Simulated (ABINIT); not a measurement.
An input for ABINIT 10.8.3.22 (patched build) (BaTe (Fm-3m)):

```
acell 3*1.0 Angstrom
rprim 
  -0.000000000000 3.493000000000 3.493000000000
  3.493000000000 -0.000000000000 3.493000000000
  3.493000000000 3.493000000000 -0.000000000000
ntypat 2
znucl 56 52
natom 2
typat 1 2
xred 
  0.000000000000 0.000000000000 0.000000000000
  0.500000000000 0.500000000000 0.500000000000
pp_dirpath "pseudos"
pseudos "Ba.upf, Te.upf"
ecut 34
iscf -2
irdden 1
kptopt 0
nkpt 50
kpt 
  0.00000000 0.00000000 0.00000000
  0.06250000 0.00000000 0.06250000
  0.12500000 0.00000000 0.12500000
  0.18750000 0.00000000 0.18750000
  0.25000000 0.00000000 0.25000000
  0.31250000 0.00000000 0.31250000
  0.37500000 0.00000000 0.37500000
  0.43750000 0.00000000 0.43750000
  0.50000000 0.00000000 0.50000000
  0.51562500 0.03125000 0.51562500
  0.53125000 0.06250000 0.53125000
  0.54687500 0.09375000 0.54687500
  0.56250000 0.12500000 0.56250000
  0.57812500 0.15625000 0.57812500
  0.59375000 0.18750000 0.59375000
  0.60937500 0.21875000 0.60937500
  0.62500000 0.25000000 0.62500000
  0.37500000 0.37500000 0.75000000
  0.32812500 0.32812500 0.65625000
  0.28125000 0.28125000 0.56250000
  0.23437500 0.23437500 0.46875000
  0.18750000 0.18750000 0.37500000
  0.14062500 0.14062500 0.28125000
  0.09375000 0.09375000 0.18750000
  0.04687500 0.04687500 0.09375000
  0.00000000 0.00000000 0.00000000
  0.06250000 0.06250000 0.06250000
  0.12500000 0.12500000 0.12500000
  0.18750000 0.18750000 0.18750000
  0.25000000 0.25000000 0.25000000
  0.31250000 0.31250000 0.31250000
  0.37500000 0.37500000 0.37500000
  0.43750000 0.43750000 0.43750000
  0.50000000 0.50000000 0.50000000
  0.50000000 0.46875000 0.53125000
  0.50000000 0.43750000 0.56250000
  0.50000000 0.40625000 0.59375000
  0.50000000 0.37500000 0.62500000
  0.50000000 0.34375000 0.65625000
  0.50000000 0.31250000 0.68750000
  0.50000000 0.28125000 0.71875000
  0.50000000 0.25000000 0.75000000
  0.50000000 0.21875000 0.71875000
  0.50000000 0.18750000 0.68750000
  0.50000000 0.15625000 0.65625000
  0.50000000 0.12500000 0.62500000
  0.50000000 0.09375000 0.59375000
  0.50000000 0.06250000 0.56250000
  0.50000000 0.03125000 0.53125000
  0.50000000 0.00000000 0.50000000
istwfk *1
nband 20
nbdbuf 2
tolwfr 1e-08
nstep 40
prtwf 0
prtvol 0
indata_prefix "in"
outdata_prefix "out"
tmpdata_prefix "tmp"
```

The database entry behind the starting cell differs from later determinations by our own check (about 0.2 % short), so it need not match the best structure at ambient conditions.

```sh
abinit run.abi > log
```

**Question.** Estimate wall time and host memory on 1 MPI rank of Intel Xeon Platinum 8488C (Sapphire Rapids), shared host.

It took 76 s; on shared hardware allow 38 s to 2.5 min. Peak host memory was 0.15 GiB.

[Paths, hosts, dates, memory and timing lines, banners, echoed tables and standing remarks are left out of the program output.]

[Logs are printed without paths, hosts, clocks, repeated set-up lines and the standing remarks that a program may print on its own settings, such as how far it seeks lower states.]

[Runs of the session that timed out or met a known fault of the program may be left out.]

[Hosts, paths, dates, database ids (printed as entryN), source tags and the programs' standing remarks are cut or masked in the printed files.]

[G0W0 gaps are taken among the corrected bands and points alone; a level outside them can change the order at an edge.]

[Where the unnamed code stands beside ABINIT at settings called matched, ABINIT's density can come from a denser mesh and the files from another edition; pairs whose starting gaps differed by over 0.03 eV were left out, so agreement reads better than it is.]
